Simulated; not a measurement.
# Effective band structure of CePb3, part 2 of 2

Aim: the bands of CePb3 unfolded onto the small cell's zone, to see what the superstructure does to them. Spin–orbit coupling is left out of the bands unless a step names it.

DFT, LDA+U, plane-wave PAW, default files, scalar-relativistic.

So far: The structure; Effective bands.

The database entry behind the starting cell is an old determination (1935), so it need not match the best structure at ambient conditions.

In doubt: a part-filled 4f shell, where there is one, can sit in one of many states, so energies may not be the lowest and differences between runs may mislead; derivatives with an open 4f shell can jump between states, which bears on forces and vibrations.

## 2. Effective bands (continued)

Simulated valence spectra by photon energy, shown to 13 eV, since a deeper line would dwarf them at some energies; the 100 % can be that line's tail at the edge; this run's widths, added to any smearing of the DOS itself: Gaussian 0.1 eV, Lorentzian 0.1 eV plus 0.05 an eV of depth. Table of intensity by binding energy, zero at the Fermi level; values in % of the maximum within 13 eV:

| binding energy (eV) | 21.2 eV | 100 eV | 1486.7 eV | 2984.3 eV | 5950 eV |
| --- | --- | --- | --- | --- | --- |
| -1.0 | 1.34 | 0.775 | 3.27 | 4.59 | 3.27 |
| -0.5 | 2.69 | 0.967 | 4.28 | 5.97 | 4.41 |
| 0.0 | 43.0 | 5.18 | 30.5 | 41.6 | 35.1 |
| 0.5 | 32.0 | 3.74 | 23.0 | 31.1 | 25.5 |
| 1.0 | 72.4 | 6.33 | 48.9 | 67.8 | 57.6 |
| 1.5 | 75.0 | 6.29 | 48.9 | 67.7 | 57.1 |
| 2.0 | 92.8 | 8.41 | 58.6 | 80.0 | 66.7 |
| 2.5 | 93.1 | 18.7 | 64.2 | 85.2 | 72.3 |
| 3.0 | 62.7 | 94.4 | 95.4 | 78.0 | 56.0 |
| 3.5 | 39.1 | 13.8 | 34.1 | 45.1 | 39.0 |
| 4.0 | 16.1 | 4.21 | 15.6 | 22.6 | 19.2 |
| 4.5 | 4.06 | 2.34 | 8.25 | 11.7 | 8.93 |
| 5.0 | 2.18 | 1.92 | 7.50 | 10.7 | 7.99 |
| 5.5 | 1.76 | 1.83 | 7.95 | 11.6 | 8.74 |
| 6.0 | 1.88 | 1.89 | 9.23 | 13.7 | 10.8 |
| 6.5 | 3.00 | 2.17 | 12.8 | 19.7 | 16.9 |
| 7.0 | 9.06 | 3.28 | 28.3 | 45.9 | 44.6 |
| 7.5 | 15.4 | 4.18 | 41.1 | 67.4 | 66.9 |
| 8.0 | 20.4 | 4.87 | 50.7 | 83.2 | 82.9 |
| 8.5 | 24.6 | 5.62 | 60.2 | 99.5 | 99.4 |
| 9.0 | 15.6 | 4.60 | 41.1 | 66.7 | 63.8 |
| 9.5 | 13.3 | 4.56 | 36.8 | 59.0 | 54.7 |
| 10.0 | 11.9 | 4.96 | 37.7 | 60.7 | 55.7 |
| 10.5 | 7.48 | 5.17 | 33.2 | 52.5 | 45.6 |
| 11.0 | 3.82 | 5.54 | 29.8 | 45.6 | 36.2 |
| 11.5 | - | 6.20 | 28.8 | 42.4 | 30.1 |
| 12.0 | - | 7.34 | 31.9 | 46.2 | 30.9 |
| 12.5 | - | 9.02 | 38.3 | 55.1 | 36.0 |

Maxima picked by a test of local sharpness, so broad peaks and shoulders can be missing; peaks within 0.45 eV of a curve's cut are left out. Valence peaks, by row:

| photon energy (eV) | binding energy (eV) | height (% of the maximum within 13 eV) | main shell | its share (%) |
| --- | --- | --- | --- | --- |
| 21.2 | 8.45 | 24.77 | Ce 5d | 37.3 |
| 21.2 | 2.35 | 100 | Pb 6p | 56.86 |
| 21.2 | 1.75 | 94.49 | Pb 6p | 49.64 |
| 21.2 | 1.1 | 77.36 | Pb 6p | 49.46 |
| 21.2 | 0.15 | 70.22 | Pb 6p | 49.61 |
| 100 | 16.85 | 710.8 | Pb 5d | 99.77 |
| 100 | 8.5 | 5.642 | Pb 5d | 52.2 |
| 100 | 2.95 | 100 | Ce 4f | 96.88 |
| 100 | 1.05 | 6.524 | Ce 4f | 46.62 |
| 100 | 0.15 | 7.777 | Ce 4f | 59.35 |
| 1487 | 16.85 | 2834 | Pb 5d | 97.98 |
| 1487 | 9.9 | 37.91 | Pb 6s | 46.89 |
| 1487 | 8.5 | 60.52 | Pb 6s | 65.21 |
| 1487 | 2.95 | 100 | Ce 4f | 62.88 |
| 1487 | 1.7 | 60.05 | Ce 5d | 40.05 |
| 1487 | 1.1 | 51.96 | Ce 5d | 37.4 |
| 1487 | 0.15 | 47.91 | Ce 5d | 36.6 |
| 2984 | 16.85 | 4048 | Pb 5d | 97.97 |
| 2984 | 9.9 | 61.12 | Pb 6s | 52.48 |
| 2984 | 8.5 | 100 | Pb 6s | 71.19 |
| 2984 | 2.95 | 80.66 | Pb 6p | 47.32 |
| 2984 | 2.35 | 87.58 | Pb 6p | 61.93 |
| 2984 | 1.7 | 82.2 | Pb 6p | 54.28 |
| 2984 | 1.1 | 72.44 | Pb 6p | 50.38 |
| 2984 | 0.15 | 65.42 | Pb 6p | 50.79 |
| 5950 | 16.85 | 2549 | Pb 5d | 97.51 |
| 5950 | 9.85 | 56.39 | Pb 6s | 64.23 |
| 5950 | 8.5 | 100 | Pb 6s | 79.92 |
| 5950 | 2.4 | 74.07 | Pb 6p | 75.57 |
| 5950 | 1.7 | 68.65 | Pb 6p | 66.71 |
| 5950 | 1.1 | 61.89 | Pb 6p | 60.53 |
| 5950 | 0.15 | 55.49 | Pb 6p | 61.46 |

Recipe: projected DOS times atomic cross section and asymmetry factor (linear light, 0° from the polarisation), occupied states only, Fermi edge at 77 K, a Lorentzian width of 0.1 eV growing by 0.05 eV per eV of binding energy, and a resolution of 0.1 eV. Curves are cut 10 eV under the photon energy, above any shell that the free atom's threshold puts out of reach, or at the lower edge of the window: 11.2 eV at 21.2 eV, 19.9 eV at 100 eV, 19.9 eV at 1486.7 eV, 19.9 eV at 2984.3 eV and 19.9 eV at 5950 eV. A star in tables and legends marks shells that hold the states left over by the projection (0.2 % of the filled ones), a stand-in for orbitals that the files don't project on. Matrix elements of the solid and inelastic losses aren't modelled, nor non-dipole terms, which matter above 3 keV.

Share of each shell in the spectrum's area (%), by photon energy:

```csv
shell,21.2 eV,100 eV,1486.7 eV,2984.3 eV,5950 eV
Pb 6s,7.8,0.5,2.4,3.0,5.1
Pb 6p,50.7,0.5,1.7,2.3,3.5
Pb 5d,0.0,92.5,85.0,84.9,80.5
Ce 5p,0.0,1.0,8.7,8.7,10.2
Ce 5d,39.7,0.2,1.4,0.8,0.5
Ce 4f,1.5,5.2,0.8,0.2,0.1
```

Cross sections used, in Mb an electron:

| shell | 21.2 eV | 100 eV | 1486.7 eV | 2984.3 eV | 5950 eV |
| --- | --- | --- | --- | --- | --- |
| Pb 6s | 0.31 | 0.014 | 4.9e-4 | 1.5e-4 | 4.6e-5 |
| Pb 6p | 0.99 | 0.014 | 2.8e-4 | 9.0e-5 | 2.4e-5 |
| Pb 5d | - | 0.35 | 0.0037 | 9.0e-4 | 1.5e-4 |
| Ce 5p | - | 0.055 | 0.0016 | 4.2e-4 | 9.1e-5 |
| Ce 5d | 3.6 | 0.012 | 6.8e-4 | 1.1e-4 | 1.3e-5 |
| Ce 4f | 0.19 | 0.99 | 0.0011 | 7.4e-5 | 4.0e-6 |

States with weight above 0.08 nearest the zero at Γ of the zone, within the window kept, -9.0 to 2.2 eV (levels that the program groups as degenerate share a row):

```csv
E (eV),"weight, total",spin
1.04,0.17,up
1.22,0.12,down
1.27,0.11,up
1.28,0.11,up
1.32,0.11,down
1.37,0.41,up
1.37,0.20,up
1.43,0.11,down
1.44,0.20,down
1.56,0.40,down
```

States with weight above 0.08 nearest the zero at X of the zone, within the window kept, -9.0 to 2.2 eV (levels that the program groups as degenerate share a row):

```csv
E (eV),"weight, total",spin
1.04,0.51,up
1.22,0.50,down
1.27,0.20,up
1.28,0.39,up
1.32,0.20,down
1.37,0.68,up
1.37,0.12,up
1.39,0.47,down
1.43,0.40,down
1.44,0.12,down
```

States with weight above 0.08 nearest the zero at U of the zone, within the window kept, -9.0 to 2.2 eV (levels that the program groups as degenerate share a row):

```csv
E (eV),"weight, total",spin
-0.16,0.16,down
-0.14,0.13,up
0.36,0.20,down
0.37,0.22,up
1.29,0.13,up
1.33,0.12,down
1.76,0.52,up
1.91,0.16,up
1.94,0.23,up
1.95,0.56,down
```

States with weight above 0.08 nearest the zero at K of the zone, within the window kept, -9.0 to 2.2 eV (levels that the program groups as degenerate share a row):

```
E (eV)  weight, total  spin
 -0.16           0.16  down
 -0.14           0.13    up
  0.36           0.20  down
  0.37           0.22    up
  1.29           0.13    up
  1.33           0.12  down
  1.76           0.52    up
  1.91           0.16    up
  1.94           0.23    up
  1.95           0.56  down
```

At the Fermi level the DOS is 2.65 states/eV a cell, and on the broadened curves Pb 6p holds 57 % of the total there.

## 3. Results

- least gap of the main run, on its meshes and path: under 0.05 eV or none
- weight of the stored levels near the edges (6 eV each way at most) held by levels of under half a state: 76 %, in 18.8 levels a point
- strongest listed peak within 13 eV of the zero, at 1486.7 eV: 3.0 eV binding, mostly Ce 4f
- strongest listed peak within 13 eV of the zero, at 21.2 eV: 2.4 eV binding, mostly Pb 6p
- Ce 4f centre of the filled part: -2.88 eV (1.1 states an atom)

**Reading.** In CePb3, 1 % of the unfolded weight of the stored levels near the edges (6 eV each way at most) lies in levels of weight 0.8 or more, which follow one band of the small cell, and 76 % in levels under 0.5; close or degenerate levels can share a band's weight without a visible splitting, and the cell has no clear gap on its mesh. At 21.2 eV the valence spectrum has its highest listed peaks within 10.8 eV at 0.1 eV (mixed, Pb 6p leading), 1.1 eV (mixed, Pb 6p leading), 1.8 eV (mixed, Pb 6p leading) and 2.4 eV (Pb 6p). At 1486.7 eV the valence spectrum has its highest listed peaks within 13 eV at 0.1 eV (mixed, Ce 5d leading), 1.1 eV (mixed, Ce 5d leading), 1.7 eV (mixed, Ce 5d leading), 3.0 eV (Ce 4f) and 8.5 eV (Pb 6s), and the deeper Pb 5d line at 16.9 eV is higher still (without the spin–orbit splitting that a measurement shows). The shell named is the one with most of the intensity, cross sections included, not always the one with most states there. The state is magnetic, reached from one typed start; no other magnetic start was tried. Band theory can't give the multiplets or the screened and unscreened peaks that open f shells show in photoemission, so the f part is a rough guide. Spin–orbit coupling is left out, which matters for the heavy atoms here. The small cell is a construct: the lattice that results if the sites told apart by the superstructure are taken as alike. No such crystal need exist. Point labels of the unfolded spectra are those of the small cell's ideal zone; band tables of other cells use their own zones, and a strained cell shifts the points a little. In an ordered cell, fractional weights come from the new period, which folds the small cell's bands onto each other and mixes them.

The run (SCF, states at listed k-points, bands and DOS, LDA+U, spin-polarised, CePb3, 4 atoms, k-mesh 8×8×8, cutoff 420 eV, dense mesh 10×10×10) took 23 s on 4 threads of Intel Xeon Platinum 8559C (Emerald Rapids), shared host.

[Logs are printed without paths, hosts, clocks, repeated set-up lines and the standing remarks that a program may print on its own settings, such as how far it seeks lower states.]

[Hosts, paths, dates, database ids (printed as entryN), source tags and the programs' standing remarks are cut or masked in the printed files.]

[Maps of the electrostatic potential energy from the program leave out the sawtooth potential of an applied field or a dipole correction, so their vacuum need not be flat; work functions include it.]
